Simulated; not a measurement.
# Bands by layer and vacuum level of the (110) face of TiO2 (24-atom slab), part 3 of 3

Aim: the bands that angle-resolved photoemission would see on the (110) face of TiO2 (24-atom slab), and the vacuum level.

From the literature, measured:
- Work function, sputtered TiO2(110) surface, earlier experiment: 5.3 eV (sputtered (reduced) TiO2(110) surface; Literature value for a sputtered, reduced (defective, carrier-doped) surface, not the ideal stoichiometric one). Quoted in “Electrostatic potential measurement at the Pt/TiO2 interface using electron holography”, 2021, arxiv:2104.14774.
- Band energy, valence band maximum relative to vacuum, (110) face: -7.2 eV (ultraviolet photoelectron spectroscopy; single-crystal substrate, roughness 0.3 nm; UPS onset on a substrate crystal; surface termination and cleanliness not specified in passage). “Effect of Single-Crystal TiO2/Perovskite Band Alignment on the Kinetics of Electron Extraction”, 2024, pmc:10895670.

DFT, PBE, plane-wave PAW, scalar-relativistic; PAW set soft_1.

So far. Step 2 (The crystal that the slab is cut from): The run ends at a pressure of 5.39 GPa, with forces up to 0.10 eV/Å. Step 4 (Bands by layer): The largest force component on a free atom is 0.028 eV/Å, so the atoms are at rest for these settings too. The starting moments died away, so the state found is non-magnetic.

## (9) Z+1 stand-in on atom 19

System of this step: Ti16O31F. The cell holds 48 atoms: 31 O, 16 Ti and 1 F. Its edges and angles: a = 5.915 Å, b = 6.494 Å, c = 28.275 Å, α = 90.0°, β = 90.0°, γ = 90.0°. It derives from TiO2. Regions: L1, 2 atoms (2 O); L2, 8 atoms (4 Ti and 4 O); L3, 2 atoms (2 O); mid, 20 atoms (8 Ti, 1 F and 11 O); rest, 16 atoms (12 O and 4 Ti). Vacuum lies along c.

The same swap on atom 19.

File input.yaml:

```yaml
crystal:
  lattice:
    - [5.9148, 0.0, 0.0]
    - [0.0, 6.4943515211, 0.0]
    - [0.0, 0.0, 28.2748439231]
  atoms:
    - { symbol: O, position: [0.5, 0.5, 0.7164667009] }
    - { symbol: O, position: [1.0, 0.5, 0.7164667009] }
    - { symbol: Ti, position: [0.25, 0.5, 0.6782372302], spin: -0.6 }
    - { symbol: Ti, position: [0.75, 0.5, 0.6782372302], spin: -0.6 }
    - { symbol: Ti, position: [0.5, 0.0, 0.6693645718], spin: 0.6 }
    - { symbol: Ti, position: [1.0, 0.0, 0.6693645718], spin: 0.6 }
    - { symbol: O, position: [0.25, 0.8137769085, 0.6803885846] }
    - { symbol: O, position: [0.75, 0.8137769085, 0.6803885846] }
[... 36 atom lines left out ...]
    - { symbol: O, position: [0.25, 0.6862230915, 0.3196114154] }
    - { symbol: O, position: [0.75, 0.6862230915, 0.3196114154] }
    - { symbol: O, position: [0.5, 0.0, 0.2835332991] }
    - { symbol: O, position: [1.0, 0.0, 0.2835332991] }
magnetization:
  spin_polarized: true
kpoints:
  mp_grid: { grid: [6, 4, 1] }
scf:
  occupations: { method: fermi_dirac, width: 0.02 }
  n_extra_bands: 20
hamiltonian:
  xc: pbe
  pseudopotentials: { kind: paw, paw: { folder: soft_1 } }
output:
  forces: true
  write_potential: true
  volumetric_format: []
efield:
  axis: 3
  dipole_correction: true
```

The run is started by

```bash
> dft run input.yaml --threads 4 --pin off --max-ram 14336MiB --backend cpu --events-out ev --progress --plain --runs-dir out
```

It took 14 min on 4 threads of Intel Xeon at 2.50GHz (Skylake/Cascade Lake), shared host; peak memory 6.5 GiB; 52 min of CPU time.

Numbers from this step:

| Quantity | Value |
| --- | --- |
| free energy | -58455.7069 eV |
| energy at zero smearing | -58455.7018 eV |
| smearing term TS | 0.01024 eV |
| Fermi energy | 2.105 eV |
| magnetization | -0.7457 μB |
| absolute magnetization | 0.8867 μB |
| symmetry operations | 2 |

The cell carries a net spin moment of 0.75 μB and an absolute one of 0.89 μB.

## (10) Z+1 stand-in on atom 15

System of this step: Ti15VO32. The cell holds 48 atoms: 32 O, 15 Ti and 1 V. Cell: a = 5.915 Å, b = 6.494 Å, c = 28.275 Å, α = 90.0°, β = 90.0°, γ = 90.0°. It derives from TiO2. Regions: L1, 2 atoms (2 O); L2, 8 atoms (4 Ti and 4 O); L3, 2 atoms (2 O); mid, 20 atoms (1 V, 7 Ti and 12 O); rest, 16 atoms (12 O and 4 Ti). Vacuum lies along c.

The same swap on atom 15.

Edit input.yaml of step 9 so:

```diff
@@ -20,3 +20,3 @@
     - { symbol: O, position: [1.0, 0.0, 0.6043453212] }
-    - { symbol: Ti, position: [0.25, 0.0, 0.557421639], spin: -0.6 }
+    - { symbol: V, position: [0.25, 0.0, 0.557421639], spin: -0.6 }
     - { symbol: Ti, position: [0.75, 0.0, 0.557421639], spin: -0.6 }
@@ -24,3 +24,3 @@
     - { symbol: Ti, position: [1.0, 0.5, 0.557421639], spin: 0.6 }
-    - { symbol: F, position: [0.25, 0.30496, 0.557421639] }
+    - { symbol: O, position: [0.25, 0.30496, 0.557421639] }
     - { symbol: O, position: [0.75, 0.30496, 0.557421639] }
```

Wall time 14 min (4 threads); peak memory 6.5 GiB.

This step gave:

| Item | Value |
| --- | --- |
| free energy | -58625.7752 eV |
| energy at zero smearing | -58625.7749 eV |
| smearing term TS | 6.71e-4 eV |
| Fermi energy | 1.175 eV |
| gap by band count | 0.1325 eV |
| magnetization | -1.0000 μB |
| absolute magnetization | 1.281 μB |
| symmetry operations | 4 |

The cell carries a net spin moment of 1.00 μB and an absolute one of 1.28 μB.

## (11) Shifts from the Z+1 runs

An atom with a screened core hole acts like the next element, so the difference of two such total energies is the shift between the two sites; positive is more bound. Shifts count from the last listed atom of each element.

```tsv
atom	region	replaced by	shell meant	free energy (eV)	shift (eV)
O1	layer 1	F	1s	-58456.198	-0.49
O9	layer 2	F	1s	-58455.489	+0.22
O11	layer 3	F	1s	-58456.343	-0.64
O19	middle	F	1s	-58455.707	+0.00
Ti3	layer 2	V	2p	-58625.930	-0.15
Ti15	middle	V	2p	-58625.775	+0.00
```

The stand-in's nearest image is 5.9 Å away. The method gives no absolute levels and the same shift for every shell of an atom.

## (12) What came out

| Item | Value |
| --- | --- |
| ionisation potential | 7.35 eV |
| electron affinity (Kohn–Sham) | 5.65 eV |
| Ti 3d centre of the filled part above −10 eV, from the plotted curve, middle | -3.58 eV |
| O core shifts among the listed atoms, from the last listed one | -0.64 to +0.22 eV |
| Ti core shifts among the listed atoms, from the last listed one | -0.15 to +0.00 eV |

The valence top of the (110) face of TiO2 (24-atom slab) lies 7.35 eV below the vacuum and the lowest empty level 5.65 eV. Only the strongest levels a point were stored, too few to count surface states. Core shifts by the Z+1 route: O -0.64 to +0.22 eV; Ti -0.15 to +0.00 eV. Among the sites run, the most bound O 1s level is that of O9 (layer 2), bonded to 3 Ti; the least bound, 0.85 eV shallower, that of O11 (layer 3), bonded to 3 Ti. Among the sites run, the most bound Ti 2p level is that of Ti15 (middle), bonded to 6 O; the least bound, 0.15 eV shallower, that of Ti3 (layer 2), bonded to 6 O. At 21.2 eV the valence spectrum has its highest listed peaks within 10.8 eV at 0.8 eV (O 2p), 2.2 eV (O 2p) and 4.1 eV (O 2p). At 1486.7 eV the valence spectrum has its highest listed peaks within 13 eV at 0.9 eV (O 2p), 2.2 eV (O 2p) and 4.1 eV (O 2p), and the deeper O 2s line at 16.8 eV is higher still. The shell named is the one with most of the intensity, cross sections included, not always the one with most states there. In the main run, from 1486.7 eV towards hard X-rays the O 2s share grows by 11 points, as its cross section falls more slowly with photon energy than those of the shells it gains on. No difference from the measured values is worked out, since they weren't matched one to one with these outputs. The slab's own atoms span 12.2 Å, so bulk bands appear as a few quantum-well levels, and states of the two faces can mix. The affinity uses the Kohn–Sham gap, which is too small, so the true affinity is lower and the true ionisation potential usually higher.

[Logs are printed without paths, hosts, clocks, repeated set-up lines and the standing remarks that a program may print on its own settings, such as how far it seeks lower states.]

[Hosts, paths, dates, database ids (printed as entryN), source tags and the programs' standing remarks are cut or masked in the printed files.]

[Maps of the electrostatic potential energy from the program leave out the sawtooth potential of an applied field or a dipole correction, so their vacuum need not be flat; work functions include it.]
